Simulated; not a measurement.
# Electronic dielectric constant of β-Ga₂O₃ under a uniform volume change: fixed-polarisability rules and the implied polarisability

## Problem

The refractive index of a strained β-Ga₂O₃ layer in an ultraviolet detector or waveguide differs from that of the unstrained crystal. A common first estimate treats each formula unit as a dipole of fixed polarisability, so that only the density of dipoles changes. This problem tests that estimate for a uniform expansion.

The dielectric constants in the table are means of the three principal values and contain the electronic response only. They were computed with the PBE functional as sums over independent transitions, without local fields. The starting structure came from the Crystallography Open Database. In the second cell all lengths are scaled by the same factor and the atoms keep their fractional positions.

| quantity | symbol | value | unit | origin |
| --- | --- | --- | --- | --- |
| volume per formula unit, reference cell | $V_1$ | 52.21 | Å³ | from the cell |
| electronic dielectric constant there, mean of the principal values (independent particles, no local fields) | $\varepsilon_1$ | 4.139 | – | computed [1] |
| volume per formula unit, scaled cell | $V_2$ | 54.3 | Å³ | from the cell |
| computed constant at the second volume, used only to infer the change of polarisability | $\varepsilon_2$ | 4.274 | – | computed [1] |
| least direct gap at the first volume | $E_{g,1}$ | 2.46 | eV | computed [1] |
| least direct gap at the second volume | $E_{g,2}$ | 2.11 | eV | computed [1] |

[1] Computed: unnamed code, DFT, PBE, plane-wave PAW, default files, scalar-relativistic, independent-particle optical response without local fields.

(a) From the polarisation of a medium of dipoles, derive the quantity that stays constant when the polarisability $\alpha$ per formula unit is fixed, with and without the Lorentz local field.

(b) Predict the dielectric constant at $V_2$ from its value at $V_1$ by the Lorentz-Lorenz, Drude and Gladstone-Dale rules.

(c) Let $\alpha\propto V^{\Lambda}$. Find $\Lambda$ from the two computed dielectric constants, using the Lorentz field.

(d) Decide whether the choice of local field or the low PBE gap could account for the outcome.

## Dipoles in a local field

In Gaussian units, with one dipole per volume $V$,

$$P=\frac{\alpha}{V}E_{\rm loc},\qquad E_{\rm loc}=E+bP .$$

The first approximation is to describe the electrons of a formula unit by a single point polarisability. The second is the choice of $b$: $4\pi/3$ for dipoles in surroundings of cubic symmetry, or 0 if the local field equals the mean field. With $\varepsilon=1+4\pi P/E$,

$$\frac{\alpha}{V}=\frac{\varepsilon-1}{4\pi+b(\varepsilon-1)} .$$

For fixed $\alpha$ this gives

$$V\,\frac{\varepsilon-1}{\varepsilon+2}=\text{const}\quad(b=4\pi/3),\qquad V(\varepsilon-1)=\text{const}\quad(b=0).$$

These are the Lorentz-Lorenz rule and the Drude form. The Gladstone-Dale rule, $V(n-1)=\text{const}$ with $n=\sqrt{\varepsilon}$, is empirical and lies between them. All three agree to first order in $\varepsilon-1$, and all make $\varepsilon$ rise under compression and fall under expansion.

## Predictions for the expanded cell

The density ratio is

$$\frac{\rho_2}{\rho_1}=\frac{V_1}{V_2}=\frac{52.21}{54.30}=0.9615 .$$

For Lorentz-Lorenz, the Clausius-Mossotti factor at the first volume is

$$x_1=\frac{4.139-1}{4.139+2}=0.5113 .$$

It scales with the density to $x_2=0.5113\times0.9615=0.4916$, so that

$$\varepsilon_{LL}=\frac{1+2x_2}{1-x_2}=\frac{1+2\times0.4916}{1-0.4916}=3.901 .$$

The other two rules give

$$\varepsilon_D=1+(4.139-1)\times0.9615=4.018,$$

$$\varepsilon_{GD}=\left[1+(\sqrt{4.139}-1)\times0.9615\right]^2=3.979 .$$

## The polarisability implied by the calculation

The Lorentz-Lorenz relation is now read backwards at each volume:

$$\alpha_1=\frac{3V_1x_1}{4\pi}=\frac{3\times52.21\times0.5113}{4\pi}=6.373\ \text{Å}^3,$$

$$\alpha_2=\frac{3V_2}{4\pi}\,\frac{\varepsilon_2-1}{\varepsilon_2+2}=\frac{3\times54.30}{4\pi}\times\frac{4.274-1}{4.274+2}=6.765\ \text{Å}^3 .$$

The exponent follows as

$$\Lambda=\frac{\ln(\alpha_2/\alpha_1)}{\ln(V_2/V_1)}=\frac{\ln(6.765/6.373)}{\ln(54.30/52.21)}=\frac{0.05969}{0.03925}=1.5 .$$

A fixed dipole has $\Lambda=0$, and $\Lambda=1$ would leave $\varepsilon$ unchanged. The polarisability therefore grows faster than the volume. Since $\Lambda$ was obtained from $\varepsilon_2$, it describes the calculation and does not predict it.

| quantity | estimate | reference | unit | estimate less reference |
| --- | --- | --- | --- | --- |
| Lorentz-Lorenz, against the calculation at the second volume | 3.901 | 4.274 (a) | – | −0.37 (−8.7 %) |
| Drude form, against the calculation at the second volume | 4.018 | 4.274 (a) | – | −0.26 (−6.0 %) |
| Gladstone-Dale, against the calculation at the second volume | 3.979 | 4.274 (a) | – | −0.29 (−6.9 %) |

(a) Full calculation, as in [1].

## Why the fixed dipole has the wrong sign

The percentages understate the failure. The computed constant rises by 0.135 on expansion, while the three rules predict falls of 0.238, 0.121 and 0.160 in the order of the table. The Drude form comes closest only because it responds least to density.

**Local field.** Differentiating the general relation with $\alpha\propto V^\Lambda$ gives

$$\frac{d\varepsilon}{d\ln V}=(\Lambda-1)(\varepsilon-1)\left[1+\frac{b(\varepsilon-1)}{4\pi}\right].$$

The bracket is positive for both choices of $b$, so a rise of $\varepsilon$ on expansion requires $\Lambda>1$ in either case. The size of $\Lambda$ does depend on the choice. For the Lorentz field the bracket is about 2, so setting $b=0$, which matches the reference more closely, doubles $\Lambda-1$ and brings $\Lambda$ to about 2. The polarisability is thus an effective quantity, but the choice of $b$ does not explain the wrong sign. How the local fields left out of the reference calculation would change with volume is not tested here.

**Transition energies.** Penn's model replaces the spectrum by one average gap $E_P$, with $\varepsilon-1\propto1/(VE_P^2)$. Expansion by about 4 % raises $\varepsilon$ only if $E_P$ falls by more than about 2 %; the computed rise corresponds to a fall of about 4 %. The least direct gap falls from 2.46 to 2.11 eV, or by about 14 %. The band edge is not the average gap, but its shift has the required direction. This supports the explanation that expansion softens the electronic response by more than it dilutes it.

**The PBE gap.** PBE places the transitions too low, which raises $\alpha$ and exaggerates relative changes of the gap. If the correction were a constant upward shift of $E_P$ in Penn's model, it would have to double $E_P$ to bring $\Lambda$ down to 1. The usual correction for a wide-gap oxide is roughly a few eV, whereas $E_P$ is several times the least gap. On this argument the sign survives and $\Lambda$ is somewhat too large. A correction that itself varies strongly with volume could alter this conclusion.

For uniform strain in β-Ga₂O₃, then, the fixed-polarisability rules should not be used even for the direction of the index change: in this calculation $\varepsilon$ falls under compression.

## Range of validity

The exponent applies to small, uniform volume changes near the reference cell, and to light well above the lattice vibrations in frequency and well below the absorption edge. Outside that range other descriptions take over:

- **Frequency:** below the vibrational frequencies the ions add their own polarisation; near the edge, dispersion must be included.
- **Strain:** real pressure deforms a monoclinic crystal unequally and moves the atoms within the cell. Uniaxial or shear strain requires the photoelastic tensor, and strong compression can change the crystal structure.
- **Temperature:** heating shifts the transition energies through electron-phonon coupling even at fixed volume, so thermal expansion alone does not give the temperature dependence.
- **Doping:** free carriers add a negative contribution that grows towards the infrared.
- **Size:** in films or particles a few nanometres across, surfaces and confinement alter the polarisability.

Wall times in the study that this comes from, which may hold more runs than are used here (SCF and optical response, PBE, Ga2O3, 10 atoms, k-mesh 8×8×4, cutoff 420 eV, dense mesh 8×8×4): 2 runs, 99 s to 1.7 min each, on 4 threads of Arm Neoverse V2, shared host.
